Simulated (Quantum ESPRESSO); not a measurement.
# ZrC (Fm-3m): phonons by level of theory

How much do the vibrations of ZrC (Fm-3m) move from one level of theory to another?

Program: Quantum ESPRESSO 7.5. Level of theory: DFT LDA, scalar-relativistic, plane waves, PseudoDojo norm-conserving pseudopotentials. Results are calculated unless marked as measured.

This is a report of a sequence of runs, with most program output left out.

The database entry behind the starting cell differs from later determinations by our own check (an axis about 0.7 % long against later determinations), so it need not match the best structure at ambient conditions.

## (1) The structure

Symmetry: Fm-3m, No. 225, cubic system. The conventional cell has a = 4.730 Å, b = 4.730 Å, c = 4.730 Å, α = 90.00°, β = 90.00°, γ = 90.00°. Nearest to Zr lie 6 C at 2.37 Å. Nearest to C lie 6 Zr at 2.37 Å. Farther neighbours are not listed.

Coordinates:

```
Zr C
1.0
    -2.36500    0.00000    2.36500
     0.00000    2.36500    2.36500
    -2.36500    2.36500    0.00000
Zr C
1 1
Direct
  0.50000 0.50000 0.50000
  0.00000 0.00000 0.00000
```

## (2) A first look

Before anything dear is run, a loose run with smearing shows whether this is a metal and how far the cell is from rest.

Input file probe.in:

```
&CONTROL
  calculation = 'scf'
  prefix      = 'x'
  outdir      = './tmp'
  pseudo_dir  = './pseudo'
  tprnfor     = .true.
  tstress     = .true.
  verbosity   = 'high'
/
&SYSTEM
  ibrav       = 2
  celldm(1)   = 8.93840457
  nat         = 2
  ntyp        = 2
  ecutwfc     = 82.0
  occupations = 'smearing'
  smearing    = 'gaussian'
  degauss     = 0.01
/
&ELECTRONS
  conv_thr         = 1.0d-07
  mixing_beta      = 0.7
  electron_maxstep = 100
/
ATOMIC_SPECIES
 Zr     91.2240  Zr.upf
 C      12.0110  C.upf
ATOMIC_POSITIONS crystal
 Zr     0.500000000   0.500000000   0.500000000
 C      0.000000000   0.000000000   0.000000000
K_POINTS automatic
 6 6 6 0 0 0
```

Run with:

```console
> OMP_NUM_THREADS=1 mpirun -n 4 pw.x -nk 4 -in probe.in > probe.out
```

Elapsed: 3 s, on 4 MPI ranks of Arm Neoverse V1, shared host; 12 s of CPU time.

This step gave:

| Property | Result |
| --- | --- |
| volume per atom | 13.23 Å³ |
| pressure | -12.14 GPa |
| gap on the k-mesh | 0 eV |

No gap opens on this mesh, so smearing is kept; the start stands at -12 GPa.

## (3) Relaxation

The relaxation runs at a cutoff a fifth above that of the response, since stress converges more slowly with the basis than frequencies do. Forces and stress are brought to rest with tight thresholds.

Input file relax.in:

```
&CONTROL
  calculation   = 'vc-relax'
  prefix        = 'x'
  outdir        = './tmp'
  pseudo_dir    = './pseudo'
  tprnfor       = .true.
  tstress       = .true.
  forc_conv_thr = 2.0d-05
  etot_conv_thr = 1.0d-07
  nstep         = 40
/
&SYSTEM
  ibrav       = 2
  celldm(1)   = 8.93840457
  nat         = 2
  ntyp        = 2
  ecutwfc     = 98
  occupations = 'smearing'
  smearing    = 'mv'
  degauss     = 0.02
/
&ELECTRONS
  conv_thr         = 1.0d-11
  mixing_beta      = 0.7
  electron_maxstep = 100
/
&IONS
/
&CELL
  press_conv_thr = 0.2
/
ATOMIC_SPECIES
 Zr     91.2240  Zr.upf
 C      12.0110  C.upf
ATOMIC_POSITIONS crystal
 Zr     0.500000000   0.500000000   0.500000000
 C      0.000000000   0.000000000   0.000000000
K_POINTS automatic
 14 14 14 0 0 0
```

Run with:

```console
> OMP_NUM_THREADS=1 mpirun -n 4 pw.x -nk 4 -in relax.in > relax.out
```

Elapsed: 97 s, on 4 MPI ranks; 6.5 min of CPU time.

The steps of the relaxation:

| step | energy less that of the first step (eV) | largest force (eV/Å) | pressure (GPa) | volume (Å³) |
| --- | --- | --- | --- | --- |
| 1 | 0.0000 | 0.0000 | -12.22 | 26.46 |
| 2 | -0.0559 | 0.0000 | 1.89 | 24.84 |
| 3 | -0.0570 | 0.0000 | -0.16 | 25.05 |
| 4 | -0.0570 | 0.0000 | 0.00 | 25.03 |
| 5 | -0.0570 | 0.0000 | 0.00 | 25.03 |
| 6 | -0.0569 | 0.0000 | 0.00 | 25.03 |

```
conventional cell, symmetrised  before  after  change
                         a (Å)   4.730  4.643  -1.8 %
                         b (Å)   4.730  4.643  -1.8 %
                         c (Å)   4.730  4.643  -1.8 %
              volume (Å³/atom)   13.23  12.52  -5.4 %
```

Final coordinates:

```cif
data_structure
_symmetry_space_group_name_H-M 'P 1'
_symmetry_Int_Tables_number 1
_cell_length_a 3.2834
_cell_length_b 3.2834
_cell_length_c 3.2834
_cell_angle_alpha 60.000
_cell_angle_beta 60.000
_cell_angle_gamma 60.000
_cell_volume 25.03
loop_
_atom_site_label
_atom_site_type_symbol
_atom_site_fract_x
_atom_site_fract_y
_atom_site_fract_z
_atom_site_occupancy
Zr1 Zr 0.50000 0.50000 0.50000 1
C2 C 0.00000 0.00000 0.00000 1
```

The last row of the table of steps is pw.x's closing run on a basis chosen anew for the final cell, so its energy can jump.

Numbers from this step:

- volume per atom: 12.52 Å³
- pressure: 0.003000 GPa

The volume changes by -5.4 % from the cell with which this run began.

## (4) Ground state

Perturbation theory inherits every error of the wavefunctions, so the threshold is set near the limit of the arithmetic. Smearing stays on, as the first look found no gap above 0.3 eV.

Input file scf.in:

```
&CONTROL
  calculation = 'scf'
  prefix      = 'x'
  outdir      = './tmp'
  pseudo_dir  = './pseudo'
  tprnfor     = .true.
  tstress     = .true.
/
&SYSTEM
  ibrav       = 2
  celldm(1)   = 8.77484623
  nat         = 2
  ntyp        = 2
  ecutwfc     = 82.0
  occupations = 'smearing'
  smearing    = 'mv'
  degauss     = 0.02
/
&ELECTRONS
  conv_thr         = 1.0d-12
  mixing_beta      = 0.7
  electron_maxstep = 100
/
ATOMIC_SPECIES
 Zr     91.2240  Zr.upf
 C      12.0110  C.upf
ATOMIC_POSITIONS crystal
 Zr     0.500000000   0.500000000   0.500000000
 C      0.000000000   0.000000000   0.000000000
K_POINTS automatic
 16 16 16 0 0 0
```

Run with:

```console
> OMP_NUM_THREADS=1 mpirun -n 4 pw.x -nk 4 -in scf.in > scf.out
```

Wall time 24 s (4 MPI ranks); 97 s of CPU time.

Numbers from this step:

```yaml
pressure: -0.04800 GPa
```

The cell stands at -0.048 GPa, close enough for phonons.

## (5) Linear response at Γ

At q = 0 one unit cell holds all displacements; symmetry groups them into irreducible representations that are solved one by one. With smeared occupations no response to a homogeneous field can be asked.

Input file ph.in:

```
phonons
&INPUTPH
  prefix       = 'x'
  outdir       = './tmp'
  fildyn       = 'g.dyn'
  tr2_ph       = 1.0d-18
  alpha_mix(1) = 0.4
  nmix_ph      = 8
/
0.000000000000 0.000000000000 0.000000000000
```

Run with:

```console
> OMP_NUM_THREADS=1 mpirun -n 4 ph.x -nk 4 -in ph.in > ph.out
```

Elapsed: 3.5 min, on 4 MPI ranks.

Numbers from this step:

| Property | Result |
| --- | --- |
| largest acoustic frequency at the zone centre before the sum rule | 0.53 cm⁻¹ |
| highest optical zone-centre mode (no LO-TO term) | 448.4 cm⁻¹ |
| lowest optical zone-centre mode | 448.4 cm⁻¹ |

The acoustic modes at Γ come out as far as 0.5 cm⁻¹ from zero, where they should vanish, a small numerical error.

## (6) Zone-centre analysis

A rigid shift of the crystal must cost nothing, but grids and finite bases break this; the acoustic sum rule is imposed before the matrix is diagonalised again.

Input file dynmat.in:

```
&INPUT
  fildyn = 'g.dyn'
  asr    = 'simple'
  fileig = 'dynmat.eig'
/
```

Run with:

```console
> dynmat.x -in dynmat.in > dynmat.out
```

Wall time 0.46 s (1 thread).

Unit eigenvectors of the mass-weighted matrix after the sum rule; no LO-TO term. The modes at Γ (shares of kinetic energy by element, %):

| mode | frequency (cm⁻¹) | symmetry | Zr % | C % |
| --- | --- | --- | --- | --- |
| 1 | 0.0 | acoustic | 88 | 12 |
| 2 | 0.0 | acoustic | 88 | 12 |
| 3 | 0.0 | acoustic | 88 | 12 |
| 4 | 448.4 | T1u | 12 | 88 |
| 5 | 448.4 | T1u | 12 | 88 |
| 6 | 448.4 | T1u | 12 | 88 |

Displacements in mode 5 (448.4 cm⁻¹), the largest set to 1:
```
Zr1  0.00  0.00 -0.13
C2   0.00  0.00  1.00
```

The rule moves no optical mode by more than 0.1 cm⁻¹.

## (7) Relaxing the cell and atoms, PBEsol, PseudoDojo NC

Each level has its own equilibrium cell, and frequencies belong to that cell.

The potential files change with the level, under the same file names as before.

This step: DFT PBEsol, scalar-relativistic, plane waves, PseudoDojo norm-conserving pseudopotentials (Quantum ESPRESSO 7.5).

Changes to relax.in since step 3:

```diff
@@ -13,3 +13,3 @@
   ibrav       = 2
-  celldm(1)   = 8.93840457
+  celldm(1)   = 8.77484623
   nat         = 2
@@ -38,2 +38,2 @@
 K_POINTS automatic
- 14 14 14 0 0 0
+ 16 16 16 0 0 0
```

Run with:

```console
> OMP_NUM_THREADS=1 mpirun -n 4 pw.x -nk 4 -in relax.in > relax.out
```

It took 2.1 min on 4 MPI ranks.

Relaxation path:

| step | energy less that of the first step (eV) | largest force (eV/Å) | pressure (GPa) | volume (Å³) |
| --- | --- | --- | --- | --- |
| 1 | 0.0000 | 0.0000 | 4.30 | 25.03 |
| 2 | -0.0056 | 0.0000 | -0.99 | 25.58 |
| 3 | -0.0059 | 0.0000 | -0.03 | 25.48 |
| 4 | -0.0059 | 0.0000 | 0.00 | 25.48 |
| 5 | -0.0059 | 0.0000 | 0.00 | 25.48 |

```
conventional cell, symmetrised  before  after  change
                         a (Å)   4.643  4.671  +0.6 %
                         b (Å)   4.643  4.671  +0.6 %
                         c (Å)   4.643  4.671  +0.6 %
              volume (Å³/atom)   12.52  12.74  +1.8 %
```

The relaxed structure:

```
Zr C
1.0
    -2.33541    0.00000    2.33541
     0.00000    2.33541    2.33541
    -2.33541    2.33541    0.00000
Zr C
1 1
Direct
  0.50000 0.50000 0.50000
  0.00000 0.00000 0.00000
```

Read from the output:

- volume per atom: 12.74 Å³
- pressure: 0 GPa

The volume changes by +1.8 % from the cell with which this run began.

## (8) Self-consistent run for the response, PBEsol, PseudoDojo NC

Changes to scf.in since step 4:

```diff
@@ -10,3 +10,3 @@
   ibrav       = 2
-  celldm(1)   = 8.77484623
+  celldm(1)   = 8.82656567
   nat         = 2
```

Run with:

```console
> OMP_NUM_THREADS=1 mpirun -n 4 pw.x -nk 4 -in scf.in > scf.out
```

It took 25 s on 4 MPI ranks.

Numbers from this step:

```yaml
pressure: -0.059 GPa
```

## (9) Linear response at Γ, PBEsol, PseudoDojo NC

It starts from a fresh copy of the ground state of step 8.

ph.in is that of step 5.

Run with:

```console
> OMP_NUM_THREADS=1 mpirun -n 4 ph.x -nk 4 -in ph.in > ph.out
```

Run time: 3.5 min. Hardware: 4 MPI ranks; 14 min of CPU time.

Read from the output:

```yaml
largest_acoustic_frequency_at_the_zone_centre_before_the_sum_rule: -7.71 cm⁻¹
highest_optical_zone_centre_mode_no_lo_to_term: 440.8 cm⁻¹
lowest_optical_zone_centre_mode: 440.8 cm⁻¹
```

The acoustic modes at Γ come out as far as 7.7 cm⁻¹ from zero, where they should vanish, a small numerical error.

## (10) Zone-centre analysis, PBEsol, PseudoDojo NC

dynmat.in is that of step 6.

Run with:

```console
> dynmat.x -in dynmat.in > dynmat.out
```

Elapsed: 0.46 s, on 1 thread.

Numbers from this step:

| Quantity | Value |
| --- | --- |
| highest optical zone-centre mode (no LO-TO term) | 440.9 cm⁻¹ |
| lowest optical zone-centre mode | 440.9 cm⁻¹ |

Unit eigenvectors of the mass-weighted matrix after the sum rule; no LO-TO term. Modes at Γ, with each element's share of the kinetic energy:

| mode | frequency (cm⁻¹) | symmetry | Zr % | C % |
| --- | --- | --- | --- | --- |
| 1 | 0.0 | acoustic | 88 | 12 |
| 2 | 0.0 | acoustic | 88 | 12 |
| 3 | 0.0 | acoustic | 88 | 12 |
| 4 | 440.9 | T1u | 12 | 88 |
| 5 | 440.9 | T1u | 12 | 88 |
| 6 | 440.9 | T1u | 12 | 88 |

With PBEsol and PseudoDojo NC the highest optical mode lies at 441 cm⁻¹, -1.7 % from the first level, in a cell 1.8 % larger.

## (11) Check by a frozen phonon, PBEsol, PseudoDojo NC

The atoms are moved along one mode, by 0.015 Å at most in any Cartesian component, and the restoring forces give its frequency without the response code: a check of the response kernel of this functional.

Input file frozen.in:

```
&CONTROL
  calculation = 'scf'
  prefix      = 'x'
  outdir      = './tmp'
  pseudo_dir  = './pseudo'
  tprnfor     = .true.
/
&SYSTEM
  ibrav       = 2
  celldm(1)   = 8.82656567
  nat         = 2
  ntyp        = 2
  ecutwfc     = 82.0
  occupations = 'smearing'
  smearing    = 'mv'
  degauss     = 0.02
/
&ELECTRONS
  conv_thr         = 1.0d-11
  mixing_beta      = 0.7
  electron_maxstep = 100
/
ATOMIC_SPECIES
 Zr     91.2240  Zr.upf
 C      12.0110  C.upf
ATOMIC_POSITIONS crystal
 Zr     0.500422851   0.499577149   0.500422851
 C     -0.003211429   0.003211429  -0.003211429
K_POINTS automatic
 16 16 16 0 0 0
```

Run with:

```console
> OMP_NUM_THREADS=1 mpirun -n 4 pw.x -nk 4 -in frozen.in > frozen.out
```

Run time: 51 s. Hardware: 4 MPI ranks.

Read from the output:

| Quantity | Value |
| --- | --- |
| frequency from the forces | 440.7 cm⁻¹ |
| frequency from linear response | 440.9 cm⁻¹ |

The forces give 440.7 cm⁻¹ against 440.9 cm⁻¹ from linear response after the sum rule.

## (12) Relaxation, PBE, PseudoDojo NC

The potential files change with the level, under the same file names as before.

This step: DFT PBE, scalar-relativistic, plane waves, PseudoDojo norm-conserving pseudopotentials (Quantum ESPRESSO 7.5).

relax.in is that of step 7.

Run with:

```console
> OMP_NUM_THREADS=1 mpirun -n 4 pw.x -nk 4 -in relax.in > relax.out
```

The job ended after 2.2 min (4 MPI ranks).

Step by step:

| step | energy less that of the first step (eV) | largest force (eV/Å) | pressure (GPa) | volume (Å³) |
| --- | --- | --- | --- | --- |
| 1 | 0.0000 | 0.0000 | 10.31 | 25.03 |
| 2 | -0.0322 | 0.0000 | -2.06 | 26.37 |
| 3 | -0.0338 | 0.0000 | -0.13 | 26.14 |
| 4 | -0.0338 | 0.0000 | 0.00 | 26.12 |
| 5 | -0.0338 | 0.0000 | 0.00 | 26.12 |
| 6 | -0.0339 | 0.0000 | 0.00 | 26.12 |

```
conventional cell, symmetrised  before  after  change
                         a (Å)   4.643  4.710  +1.4 %
                         b (Å)   4.643  4.710  +1.4 %
                         c (Å)   4.643  4.710  +1.4 %
              volume (Å³/atom)   12.52  13.06  +4.4 %
```

The relaxed structure:

```xyz
2
Lattice="-2.3549 0.0000 2.3549 0.0000 2.3549 2.3549 -2.3549 2.3549 0.0000" Properties=species:S:1:pos:R:3 pbc="T T T"
Zr   -2.3549    2.3549    2.3549
C     0.0000    0.0000    0.0000
```

Numbers from this step:

* volume per atom: 13.06 Å³
* pressure: -0.001 GPa

The volume changes by +4.4 % from the cell with which this run began.

## (13) Ground state, PBE, PseudoDojo NC

Changes to scf.in since step 8:

```diff
@@ -10,3 +10,3 @@
   ibrav       = 2
-  celldm(1)   = 8.82656567
+  celldm(1)   = 8.90041024
   nat         = 2
```

Run with:

```console
> OMP_NUM_THREADS=1 mpirun -n 4 pw.x -nk 4 -in scf.in > scf.out
```

Elapsed: 33 s, on 4 MPI ranks; 2.2 min of CPU time.

This step gave:

```yaml
pressure: -0.05800 GPa
```

## (14) Linear response at Γ, PBE, PseudoDojo NC

It starts from a fresh copy of the ground state of step 13.

ph.in is that of step 9.

Run with:

```console
> OMP_NUM_THREADS=1 mpirun -n 4 ph.x -nk 4 -in ph.in > ph.out
```

It took 4.3 min on 4 MPI ranks; 17 min of CPU time.

Numbers from this step:

```yaml
largest_acoustic_frequency_at_the_zone_centre_before_the_sum_rule: 0.53 cm⁻¹
highest_optical_zone_centre_mode_no_lo_to_term: 417.6 cm⁻¹
lowest_optical_zone_centre_mode: 417.6 cm⁻¹
```

The acoustic modes at Γ come out as far as 0.5 cm⁻¹ from zero, where they should vanish, a small numerical error.

## (15) Modes with the sum rule, PBE, PseudoDojo NC

dynmat.in is that of step 10.

Run with:

```console
> dynmat.x -in dynmat.in > dynmat.out
```

Elapsed: 0.46 s, on 1 thread.

Unit eigenvectors of the mass-weighted matrix after the sum rule; no LO-TO term. The modes at Γ (shares of kinetic energy by element, %):

| mode | frequency (cm⁻¹) | symmetry | Zr % | C % |
| --- | --- | --- | --- | --- |
| 1 | 0.0 | acoustic | 88 | 12 |
| 2 | 0.0 | acoustic | 88 | 12 |
| 3 | 0.0 | acoustic | 88 | 12 |
| 4 | 417.6 | T1u | 12 | 88 |
| 5 | 417.6 | T1u | 12 | 88 |
| 6 | 417.6 | T1u | 12 | 88 |

With PBE and PseudoDojo NC the highest optical mode lies at 418 cm⁻¹, -6.9 % from the first level, in a cell 4.4 % larger.

## (16) A frozen mode, PBE, PseudoDojo NC

Changes to frozen.in since step 11:

```diff
@@ -9,3 +9,3 @@
   ibrav       = 2
-  celldm(1)   = 8.82656567
+  celldm(1)   = 8.90041024
   nat         = 2
@@ -26,4 +26,4 @@
 ATOMIC_POSITIONS crystal
- Zr     0.500422851   0.499577149   0.500422851
- C     -0.003211429   0.003211429  -0.003211429
+ Zr     0.500419343   0.499580657   0.500419343
+ C     -0.003184785   0.003184785  -0.003184785
 K_POINTS automatic
```

Run with:

```console
> OMP_NUM_THREADS=1 mpirun -n 4 pw.x -nk 4 -in frozen.in > frozen.out
```

It took 68 s on 4 MPI ranks; 4.6 min of CPU time.

Numbers from this step:

| Property | Result |
| --- | --- |
| frequency from the forces | 417.4 cm⁻¹ |
| frequency from linear response | 417.6 cm⁻¹ |

The forces give 417.4 cm⁻¹ against 417.6 cm⁻¹ from linear response after the sum rule.

## (17) Relaxation, PBE+D3(BJ), GBRV ultrasoft

The potential files change with the level, under the same file names as before.

This step: DFT PBE+D3(BJ), scalar-relativistic, plane waves, GBRV ultrasoft pseudopotentials (Quantum ESPRESSO 7.5).

Changes to relax.in since step 12:

```diff
@@ -12,10 +12,14 @@
 &SYSTEM
-  ibrav       = 2
-  celldm(1)   = 8.77484623
-  nat         = 2
-  ntyp        = 2
-  ecutwfc     = 98
-  occupations = 'smearing'
-  smearing    = 'mv'
-  degauss     = 0.02
+  ibrav           = 2
+  celldm(1)       = 8.77484623
+  nat             = 2
+  ntyp            = 2
+  ecutwfc         = 54
+  ecutrho         = 324.0
+  occupations     = 'smearing'
+  smearing        = 'mv'
+  degauss         = 0.02
+  vdw_corr        = 'grimme-d3'
+  dftd3_version   = 4
+  dftd3_threebody = .false.
 /
```

Run with:

```console
> OMP_NUM_THREADS=1 mpirun -n 4 pw.x -nk 4 -in relax.in > relax.out
```

It took 45 s on 4 MPI ranks.

Step by step:

| step | energy less that of the first step (eV) | largest force (eV/Å) | pressure (GPa) | volume (Å³) |
| --- | --- | --- | --- | --- |
| 1 | 0.0000 | 0.0000 | 4.45 | 25.03 |
| 2 | -0.0061 | 0.0000 | -0.95 | 25.60 |
| 3 | -0.0064 | 0.0000 | -0.03 | 25.50 |
| 4 | -0.0064 | 0.0000 | 0.00 | 25.50 |
| 5 | -0.0064 | 0.0000 | 0.00 | 25.50 |

```
conventional cell, symmetrised  before  after  change
                         a (Å)   4.643  4.672  +0.6 %
                         b (Å)   4.643  4.672  +0.6 %
                         c (Å)   4.643  4.672  +0.6 %
              volume (Å³/atom)   12.52  12.75  +1.9 %
```

Final coordinates:

```
CELL_PARAMETERS angstrom
-2.33605 0.00000 2.33605
0.00000 2.33605 2.33605
-2.33605 2.33605 0.00000
ATOMIC_POSITIONS crystal
Zr 0.50000 0.50000 0.50000
C 0.00000 0.00000 0.00000
```

Numbers from this step:

| Property | Result |
| --- | --- |
| volume per atom | 12.75 Å³ |
| pressure | 0 GPa |

The volume changes by +1.9 % from the cell with which this run began.

## (18) Ground state, PBE+D3(BJ), GBRV ultrasoft

Changes to scf.in since step 13:

```diff
@@ -9,10 +9,14 @@
 &SYSTEM
-  ibrav       = 2
-  celldm(1)   = 8.90041024
-  nat         = 2
-  ntyp        = 2
-  ecutwfc     = 82.0
-  occupations = 'smearing'
-  smearing    = 'mv'
-  degauss     = 0.02
+  ibrav           = 2
+  celldm(1)       = 8.82899696
+  nat             = 2
+  ntyp            = 2
+  ecutwfc         = 45.0
+  ecutrho         = 270.0
+  occupations     = 'smearing'
+  smearing        = 'mv'
+  degauss         = 0.02
+  vdw_corr        = 'grimme-d3'
+  dftd3_version   = 4
+  dftd3_threebody = .false.
 /
```

Run with:

```console
> OMP_NUM_THREADS=1 mpirun -n 4 pw.x -nk 4 -in scf.in > scf.out
```

It took 11 s on 4 MPI ranks; 45 s of CPU time.

This step gave:

| Item | Value |
| --- | --- |
| pressure | -0.061 GPa |

## (19) Hessian of the dispersion term, PBE+D3(BJ), GBRV ultrasoft

The dispersion term is no part of the electronic response, so its second derivatives are made apart and read by ph.x.

Input file d3hess.in:

```
&INPUT
  prefix = 'x'
  outdir = './tmp'
  step   = 0.001
/
```

Run with:

```console
> d3hess.x -in d3hess.in > d3hess.out
```

Elapsed: 2.4 s, on 1 thread.

## (20) Linear response at Γ, PBE+D3(BJ), GBRV ultrasoft

It starts from a fresh copy of the ground state of step 18.

ph.in is that of step 14.

Run with:

```console
> OMP_NUM_THREADS=1 mpirun -n 4 ph.x -nk 4 -in ph.in > ph.out
```

It took 1.8 min on 4 MPI ranks.

Numbers from this step:

```yaml
largest_acoustic_frequency_at_the_zone_centre_before_the_sum_rule: 1.5 cm⁻¹
highest_optical_zone_centre_mode_no_lo_to_term: 437.4 cm⁻¹
lowest_optical_zone_centre_mode: 437.4 cm⁻¹
```

The acoustic modes at Γ come out as far as 1.5 cm⁻¹ from zero, where they should vanish, a small numerical error.

## (21) Zone-centre analysis, PBE+D3(BJ), GBRV ultrasoft

dynmat.in is that of step 15.

Run with:

```console
> dynmat.x -in dynmat.in > dynmat.out
```

Run time: 0.46 s. Hardware: 1 thread.

Unit eigenvectors of the mass-weighted matrix after the sum rule; no LO-TO term. The modes at Γ (shares of kinetic energy by element, %):

```
mode  frequency (cm⁻¹)  symmetry  Zr %  C %
   1               0.0  acoustic    88   12
   2               0.0  acoustic    88   12
   3               0.0  acoustic    88   12
   4             437.4       T1u    12   88
   5             437.4       T1u    12   88
   6             437.4       T1u    12   88
```

With PBE+D3(BJ) and GBRV ultrasoft the highest optical mode lies at 437 cm⁻¹, -2.4 % from the first level, in a cell 1.9 % larger.

[end of part 1 of 2]

[Host names and launcher messages were left out of these logs when they were recorded.]

[Logs are printed without paths, hosts, clocks, repeated set-up lines and the standing remarks that a program may print on its own settings, such as how far it seeks lower states.]

[Hosts, paths, dates, database ids (printed as entryN), source tags and the programs' standing remarks are cut or masked in the printed files.]
